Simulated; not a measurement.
# The substitutional impurity F_C in SiC (F-43m) at charge 0, part 2 of 2

Wanted: the geometry of F_C at charge 0 in SiC (F-43m), and the states that it brings. We take a cell of 54 host atoms with 1 C taken out and 1 F put in.

Plane-wave PAW DFT, r2SCAN; relaxation and single points of a defect supercell.

So far: The structure; Relaxing the atoms, r2SCAN.

### Step 3. Levels and charges at this geometry

Level of this step: plane-wave PAW DFT, r2SCAN; single point of a neutral defect supercell on the structure relaxed with r2SCAN; PAW set soft_1.

This run also reports how far each state near the gap is spread, and the spin density at the nuclei.

q0_M1.point/input.yaml reads:

```yaml
crystal:
  checkpoint: "../q0_M1.relax.run"
  host: checkpoint
basis:
  ecutwfc: 500
  xc_grid: 2
hamiltonian:
  xc: r2scan
  pseudopotentials: { kind: paw, paw: { folder: soft_1 } }
kpoints:
  mp_grid: { grid: [2, 2, 2], shift: [0.5, 0.5, 0.5] }
magnetization:
  spin_polarized: true
  initial_magnetization: 1
  spin_locking: { lock_magnetization: hard }
scf:
  occupations: { method: fixed }
  max_iter: 60
output:
  forces: true
  eigenvalues: true
  charged_corrections:
    epsilon: 7.06
    static_epsilon: 10.43
    defect_position: [0.416667, 0.416667, 0.416667]
  eigenstates: { localisation: true }
  populations: true
  efg: {}
  band_densities: [{ bands: [v1, v1] }, { bands: [c1, c1] }]
  write_density: true
  write_potential: true
  volumetric_format: npy
checkpoint:
  read: "../q0_M1.relax.run"
  write: "../q0_M1.point.run"
  compress: false
  write_wavefunctions: false
  write_every: 100000
```

Command:

```sh
dft run input.yaml --threads 4 --pin off --max-ram 7536MiB --backend cpu --events-out ev --progress --plain --runs-dir out
```

Numbers of over 12 decimals in the logs are rounded to 6 here.

What it wrote:

```text
[...]
crystal.checkpoint: the structure is that of <dir>, a `relax` run, at its step 16: its result, under r2scan at a charge of 0 e; 54 atoms read, 0 with a starting moment; crystal.structure_sha256 for this input is
[...]
Crystal: 54 atoms, lattice volume = 558.142 Å³
Basis set: ecut = 500 eV, 14163 PW (Γ), exchange–correlation on 144×144×144 points (8 copies of the dense FFT grid, shifted against one another)
Bands: 164, of which v1, the nominal top of the filled ones, is band 110 counted from 1 (109 counted from 0)
Symmetry: 1 space group operations
[...]
k-points: 4 of 8 (time reversal used)
[...]
Stability of the state it starts from, as read at its close in the collinear treatment: not read, because the mixer in use, unlike msr1, does not test its closes by its own steps (another_mixer); its run was given moments
Starting moments: Σ|m| = 1 μB on 54 of 54 sites; this step starts from the density that it was given
[...]
SCF iter   1: F=—  HF=-24619.073655 eV  |F-HF|=—  |Δ(HF+E_count)|=         —  Δρ=6.53e-7 (↑6.53e-7 ↓6.51e-7)  dr2=8.00e-9  dr2_τ=4.87e-11  dr2_m=4.20e-12  M=1.000 μB ∫|m|=1.048 μB  β_m=1.20  ethr=1.16e-11  ⟨swp⟩=3.0  Hψ=3074  notcnv=0
[...]
SCF iter   2: F=-24619.073655 eV  HF=-24619.073655 eV  |F-HF|=2.78e-9  |Δ(HF+E_count)|=   2.09e-9  Δρ=5.13e-7 (↑5.13e-7 ↓5.12e-7)  dr2=4.95e-9  dr2_τ=2.93e-11  dr2_m=2.05e-13  M=1.000 μB ∫|m|=1.048 μB  ethr=3.65e-12  ⟨swp⟩=6.0  Hψ=5492  notcnv=0
SCF 1 converged in 2 iterations: F = -24619.073655 eV  dr2 = 4.95e-9
[...]
this state was not tested for a lower state beside it, because the mixer in use, unlike msr1, does not test its closes by its own steps (another_mixer; see scf.mixing.algorithm and scf.lower_state_search)
SCF converged after 2 iterations
Magnetization: 1.0000 μB (110.0000 up, 109.0000 down)
Absolute magnetization: 1.0512 μB (∫|ρ↑−ρ↓|, with the PAW one-centre terms)
[...]
Per-site moments (μB) at R_I (Å): [(0.00363952, 0.777269), (0.00153237, 0.775230), (0.00782981, 0.775230), [... 51 left out ...]
Free energy (F): -24619.073655 eV
[...]
Internal energy: -24619.073655 eV  (E = F + TS)
E sigma→0 (E₀):  -24619.073655 eV
Fermi energy:    11.622402 (↑ 11.826148, ↓ 10.101998) eV
[...]
--- Forces (eV/Å), atoms counted from 1 ---
  atom   1  Si     0.00011119    -0.00263702     0.00268284
  atom   2  C     -0.00041545     0.00209008    -0.00070498
  [... 13 atoms left out ...]
  atom  16  C     -0.00342380     0.00450514     0.00053046
  [... 9 atoms left out ...]
  atom  26  C      0.00387264     0.00493951     0.00610044
  atom  27  Si     0.00440073     0.00361684    -0.00972976
  atom  28  F      0.00156839    -0.00015349     0.00799839
  atom  29  Si     0.00303985     0.00192409     0.00407879
  atom  30  C      0.00360174     0.00348919    -0.00184801
  [... 2 atoms left out ...]
  atom  33  Si    -0.00022531     0.00747987     0.00262761
  [... 6 atoms left out ...]
  atom  40  C      0.00155015    -0.00001859     0.00124990
  [... 4 atoms left out ...]
  atom  45  Si     0.00935704     0.00162649     0.00675001
  atom  46  C     -0.00310127     0.00348344     0.00050115
  [... 8 atoms left out ...]
  max |Σ_I F_I| component: 3.86e-3 eV/Å
--- PAW observables at the nuclei: V_zz in 10²¹ V/m², potentials from the cell's mean, atoms counted from 1 ---
  [... 30 lines on atoms farther from the defect left out ...]
  atom  16  C  V_zz =    -0.705181   η = 0.8434   by run symmetry: allowed
            electrostatic potential = -418.115129 V   contact ρ = 865.663386 e/Å³   contact ρ_s (e/Å³): all electrons +0.093499, valence +0.084099
  [... 18 lines on atoms farther from the defect left out ...]
  atom  26  C  V_zz =    +1.123627   η = 0.2975   by run symmetry: allowed
[...]
atom  27  Si V_zz =    -2.748328   η = 0.4754   by run symmetry: allowed
[...]
atom  28  F  V_zz =   +17.341821   η = 0.0977   by run symmetry: allowed
[...]
atom  29  Si V_zz =    -2.781069   η = 0.4367   by run symmetry: allowed
[...]
atom  30  C  V_zz =    +1.133365   η = 0.2809   by run symmetry: allowed
[...]
atom  33  Si V_zz =   +10.883757   η = 0.1673   by run symmetry: allowed
[...]
atom  40  C  V_zz =    -0.704789   η = 0.8447   by run symmetry: allowed
[...]
atom  45  Si V_zz =   +10.880970   η = 0.1668   by run symmetry: allowed
[...]
atom  46  C  V_zz =    -0.677373   η = 0.9199   by run symmetry: allowed
[...]
--- Band table (eV; the first three rows and the last of 8) ---
[...]
[... further k-points left out ...]
--- Löwdin populations: 54 sites ---
  site symbol       q [e]    m [muB]
     0     Si      2.9534     0.0204
     1      C      4.9767     0.0051
  [... 13 atoms left out ...]
    15      C      4.9578     0.0011
  [... 9 atoms left out ...]
    25      C      4.9293     0.0059
    26     Si      3.2633     0.0452
    27      F      7.4158     0.0062
    28     Si      3.2594     0.0327
    29      C      4.9286     0.0039
  [... 2 atoms left out ...]
    32     Si      2.8241     0.0619
  [... 6 atoms left out ...]
    39      C      4.9579     0.0012
  [... 4 atoms left out ...]
    44     Si      2.8236     0.0614
    45      C      4.9855     0.0028
  [... 8 atoms left out ...]
  spilling = 0.010629 (of n_electrons = 219.000000)
--- Band densities, each state counted as filled ---
  window                                       electrons  max residual (eV)  cut levels
  bands: [v1, v1]                    1.000000 + 1.000000             1.4e-5           0
  bands: [c1, c1]                    1.000000 + 1.000000             1.1e-5           0
```

It took 54 s on 4 threads of Intel Xeon Platinum 8259CL at 2.50GHz (Skylake/Cascade Lake), shared host; peak memory 2.8 GiB.

States next to the filling edge at the first k-point, on the run's own zero (eigenstates.tsv). The participation number counts the atoms that a state is spread over, of 54; bands count from 0.

```csv
spin,band,energy (eV),occupation,participation,largest share on,share
down,103,8.524,1.00,33.1,C6,0.05
down,104,8.634,1.00,37.4,C26,0.05
down,105,8.674,1.00,37.5,C50,0.05
down,106,9.133,1.00,33.3,C6,0.05
down,107,9.168,1.00,33.1,C30,0.05
down,108,9.777,1.00,11.1,Si29,0.19
down,109,11.994,0.00,39.3,Si29,0.06
down,110,12.234,0.00,46.8,Si3,0.04
down,111,12.424,0.00,21.9,Si27,0.15
down,112,12.505,0.00,47.5,Si3,0.04
down,113,12.854,0.00,36.7,Si27,0.08
up,104,8.626,1.00,37.3,C26,0.05
up,105,8.662,1.00,37.5,C50,0.05
up,106,9.118,1.00,33.3,C6,0.05
up,107,9.160,1.00,33.1,C30,0.05
up,108,9.673,1.00,11.7,Si29,0.18
up,109,11.826,1.00,36.8,Si33,0.06
up,110,12.110,0.00,45.7,Si3,0.05
up,111,12.305,0.00,21.9,Si27,0.14
up,112,12.420,0.00,47.5,Si3,0.04
up,113,12.763,0.00,35.0,Si27,0.09
up,114,12.914,0.00,46.6,Si25,0.04
```

Löwdin populations of the atoms near the centre, and their excess over far atoms of the same element, which can also hold differences between inequivalent host sites (the log counts sites from 0):

```
atom  distance from the centre (Å)  electrons  excess
 F28                          0.83      7.416       -
Si29                          1.92      3.259   0.307
Si27                          1.92      3.263   0.311
Si45                          2.16      2.824  -0.128
Si33                          2.17      2.824  -0.128
 C26                          2.99      4.929  -0.045
 C30                          2.99      4.929  -0.046
 C40                          3.04      4.958  -0.016
```

The atoms' spheres hold 0.19 of the 1 μB, none over 0.02 μB.

Contact couplings A = (2/3) μ0 ge μB gN μN ρs / (2S h), for each element's most abundant magnetic isotope:

```
atom  isotope  distance from the centre (Å)  contact spin density (e/Å³)  A (MHz)
 F28      19F                          0.83                        0.184    114.8
Si27     29Si                          1.92                        0.400    -52.7
Si29     29Si                          1.92                        0.276    -36.3
 C22      13C                          3.13                        0.207     34.5
 C10      13C                          3.13                        0.206     34.3
 Si3     29Si                          4.74                        0.247    -32.5
 C50      13C                          4.36                        0.178     29.6
 C24      13C                          3.12                        0.149     24.8
 C12      13C                          3.13                        0.149     24.8
Si33     29Si                          2.17                        0.181    -23.8
```

Spin density in the ac plane at fractional y = 0.417, through the centre, with atoms of C within 0.45 Å of it.

Values in units of 1e-3 e/Å³, 13 rows by 16 columns, each cell a mean:
```
 1.1  0.4 -0.1  0.5  2.7  3.4  1.6  0.3  0.2  0.8  2.1  1.2 -0.2  0.6  1.8  2.0
 1.4  0.5  0.1  0.4  0.9  0.7  0.8  1.1  0.8  0.4  0.1  0.2  0.1  0.1  0.1  0.5
 3.8  4.5  1.2  0.0  0.5  1.1 -0.1  0.6  0.4  0.1  0.2  0.6  0.6  0.2  0.2  0.5
 1.1  5.8  5.6  1.1  0.4  0.5  0.0  0.3  0.0  0.1  0.3  0.9  0.7  0.4  0.4  0.3
 0.8  1.5  1.2  0.6  2.8  2.8  0.3 -0.6  0.0  1.6  3.0  1.1  0.3  0.4  1.0  1.2
 0.6  0.5  0.1  0.9  4.0  5.6  2.9  0.7  0.3  0.6  2.0  1.5  0.1  0.2  0.5  0.4
 2.3  4.1  0.5  1.7  4.8  4.4  1.8  0.4  0.5  0.5 -0.5 -0.9  0.0  0.2  0.4  0.8
 5.2  7.4  5.4  0.4  5.7  6.2  1.6  2.3  0.5  1.7  1.5 -0.4  0.7  2.9  1.9  1.8
 2.5  2.0  2.7  1.3  3.5  6.7  3.2  0.9  0.4  1.6  2.0  0.6 -0.8  0.6  3.2  4.3
 2.3  0.4  0.0  0.2  1.0  2.1  1.9  0.6  0.4  1.6  2.1  0.7  0.9  0.8  0.8  2.4
 0.2  0.6  0.1  0.1  0.2  0.4 -0.2  0.0  0.2  0.4  1.2  1.3  0.3  1.1  1.0  0.1
-0.7  0.6  0.8  0.1  0.3  1.6  1.7  1.6  0.3 -0.1 -0.4  0.2  1.4  0.4  0.0 -0.3
 0.6  0.6  0.4  0.9  2.0  1.4  0.1 -0.3  0.3  0.9  1.4  0.1  1.7  4.9  2.5  1.1
```
Columns run along a (9.2 Å), rows up along c (9.2 Å). Atoms in or near the plane, at fractional coordinates: C at (0.08, 0.08), C at (0.08, 0.42), C at (0.08, 0.75), C at (0.41, 0.10), C at (0.41, 0.74), C at (0.75, 0.08), C at (0.75, 0.42), C at (0.74, 0.75).

Valence density in the ac plane at fractional y = 0.417, through the centre, with atoms of C within 0.45 Å of it. It is the smooth field of the valence electrons, not physical close to the nuclei.

Values in e/Å³, 13 rows by 16 columns, each cell a mean:
```
0.4 0.4 0.4 0.3 0.3 0.3 0.3 0.3 0.3 0.3 0.3 0.4 0.4 0.4 0.4 0.3
0.7 0.4 0.1 0.1 0.3 0.6 0.5 0.2 0.1 0.2 0.6 0.7 0.3 0.1 0.1 0.4
1.4 1.4 0.6 0.2 0.3 1.0 1.4 0.7 0.2 0.2 0.7 1.5 1.1 0.4 0.2 0.5
1.1 1.5 1.2 0.5 0.3 0.8 1.5 1.5 0.7 0.4 0.6 1.3 1.5 1.0 0.4 0.4
0.4 0.6 0.6 0.5 0.3 0.4 0.6 0.7 0.6 0.4 0.3 0.5 0.6 0.5 0.4 0.3
0.5 0.3 0.1 0.2 0.3 0.3 0.2 0.1 0.1 0.2 0.4 0.5 0.2 0.1 0.2 0.4
1.2 1.0 0.4 0.2 0.2 0.2 0.2 0.3 0.1 0.2 0.6 1.2 0.9 0.3 0.1 0.5
1.3 1.6 1.2 0.4 0.3 0.2 0.4 1.7 1.5 0.4 0.5 1.4 1.6 1.0 0.4 0.5
0.6 0.9 0.8 0.5 0.3 0.3 0.2 1.0 2.1 0.9 0.4 0.7 1.0 0.9 0.5 0.3
0.4 0.3 0.2 0.2 0.3 0.4 0.3 0.1 0.2 0.3 0.4 0.4 0.3 0.2 0.3 0.3
0.9 0.7 0.2 0.1 0.3 0.8 0.9 0.4 0.1 0.1 0.5 0.9 0.6 0.2 0.1 0.4
1.3 1.6 0.9 0.3 0.3 0.9 1.6 1.3 0.5 0.2 0.6 1.5 1.5 0.7 0.2 0.4
0.8 1.3 1.3 0.7 0.4 0.6 1.0 1.2 0.8 0.4 0.4 1.0 1.4 1.2 0.5 0.4
```
Columns run along a (9.2 Å), rows up along c (9.2 Å). Atoms in or near the plane, at fractional coordinates: C at (0.08, 0.08), C at (0.08, 0.42), C at (0.08, 0.75), C at (0.41, 0.10), C at (0.41, 0.74), C at (0.75, 0.08), C at (0.75, 0.42), C at (0.74, 0.75).

Electrostatic potential energy in the ac plane at fractional y = 0.417, through the centre, with atoms of C within 0.45 Å of it. With pseudopotentials it is smooth inside the atoms' cores, unlike the true potential.

Ten even steps from '_' (-45 eV) to '@' (13 eV), each cell a mean:
```
==##@@@@@@@@##==--++%%@@@@@@%%**--==**%%@@@@@@%%++--
++**%%@@@@@@%%**++++##@@@@@@@@%%**++**%%@@@@@@@@##++
##%%@@@@@@@@@@@@%%##%%@@@@@@@@@@%%%%%%%%@@@@@@@@@@%%
####%%@@@@@@@@@@@@%%%%@@@@@@@@@@@@%%##%%@@@@@@@@@@@@
==::==##@@@@@@@@%%==--**@@@@@@@@@@**::::**@@@@@@@@@@
++____--%%@@@@@@%%--__..**@@@@@@@@##..__..##@@@@@@@@
##--__::##%%%%%%%%**..__--%%%%####%%++....++%%######
####****%%%%**++##%%##==++%%%%++==**####**##%%**==++
++##@@@@@@%%**++++##@@@@@@@@%%**====**%%@@@@@@##++--
++##@@@@@@@@%%****##%%@@@@@@@@%%**++**%%@@@@@@@@##++
%%%%@@@@@@@@@@%%%%%%%%@@@@@@@@@@%%##%%%%@@@@@@@@@@%%
####%%@@@@@@@@@@@@@@@@@@@@@@@@@@@@%%####@@@@@@@@@@@@
==::--##@@@@@@@@@@@@@@@@@@@@@@@@@@##--::++@@@@@@@@@@
++____--%%@@%%@@@@@@@@%%**##@@@@@@%%--____**@@@@@@@@
##==..::##%%####%%@@@@%%++==**%%%%%%**::__==%%%%####
**##****%%%%**++**%%@@@@##==++##****####++**%%##++==
==##%%@@@@@@##++++##%%@@@@%%####++==++##%%@@@@%%++--
++##%%@@@@@@@@%%####%%@@@@@@@@%%##++==**%%@@@@@@##++
##%%@@@@@@@@@@@@%%%%@@@@@@@@@@@@%%######%%@@@@@@@@%%
%%##%%@@@@@@@@@@%%##**%%@@@@@@@@@@%%##%%%%@@@@@@@@@@
**::--##@@@@@@@@%%--..--%%@@@@@@@@##==--**@@@@@@@@@@
**..__::%%@@@@@@%%==____==%%@@@@@@%%::__..**@@@@@@@@
%%==__..**%%####%%##--..--##%%####%%**..__--%%%%####
**%%**++##%%**==++##%%####%%##++==**####==**%%##++==
```
Columns run along a (9.2 Å; values clipped at the 3rd and 97th percentile), rows up along c (9.2 Å). Atoms in or near the plane, at fractional coordinates: C at (0.08, 0.08), C at (0.08, 0.42), C at (0.08, 0.75), C at (0.41, 0.10), C at (0.41, 0.74), C at (0.75, 0.08), C at (0.75, 0.42), C at (0.74, 0.75).

From the caveats of place-levels on the r2SCAN run of this state at a 2×2×2 shifted mesh, each cut to its opening words:

- charge 0 (1 μB): a band-filling correction moves a carrier to the host's band edge, which changes its energy by -0.313 eV
- charge 0 (1 μB): its alignment with the host at atomic sites is doubtful: the mean over the far sites moves by -0.0817 eV from their farther parts to their nearer, more than [...]
- charge 0 (1 μB): flagged: stability check not made

### Step 4. Summary of results

```yaml
charge: 0
total_moment: 1.00 μB, locked in the input
energy_gained_in_the_first_finished_relaxation_of_this_state_as_set_up: 4.86 eV, from the randomly displaced start
largest_displacement_from_the_ideal_sites: 0.83 Å
neighbours_of_f28: Si 1.79, Si 1.79, Si 2.54, Si 2.54, C 2.60, C 2.60, C 2.61, C 2.61 Å
move_of_f28_off_its_site: 0.83 Å
states_at_the_filling_edge: highest filled above lowest empty
```

**Reading.** At charge 0 the cell relaxes by 4.86 eV from its start (a figure that depends in part on that start) in its first finished relaxation; after the last one (r2SCAN) atoms stand up to 0.83 Å from the ideal sites. place-levels (r2SCAN) holds charge 0 at 1 μB, and puts (+1/0) at 1.77 eV (with band filling) and (0/−1) at 1.78 eV (with band filling) above the valence top, with a gap of 1.71 eV. The energy fell by 4.860 eV from the randomly displaced start; against the sites as typed, F28 ends farthest off, by 0.83 Å, once the mean shift is taken out. F28 ends 0.83 Å from where it was put, so the defect's name tells the start alone. Under r2SCAN at a 2×2×2 shifted mesh, the highest filled level lies above the lowest empty one, over k-points or spin channels, which fixed occupations don't describe. Under r2SCAN at a 2×2×2 shifted mesh, the place-levels run that reads this state adds a band-filling term of -0.31 eV, which it does where it finds carriers beyond a band edge of the host. Under r2SCAN the spin or a carrier reads as spread out; as far as it is, those hyperfine couplings shrink as the cell grows and aren't those of a centre alone. What this leaves open: r2SCAN makes the gap too small and tends to spread out bound carriers.

[Logs are printed without paths, hosts, clocks, repeated set-up lines and the standing remarks that a program may print on its own settings, such as how far it seeks lower states.]

[Hosts, paths, dates, database ids (printed as entryN), source tags and the programs' standing remarks are cut or masked in the printed files.]

[A defect's name tells the site on which it was built; relaxed atoms can leave that site.]

[For some hosts the program warned that the k-mesh of the response run may be too coarse for force constants and the static dielectric constant; such warnings are not shown here.]
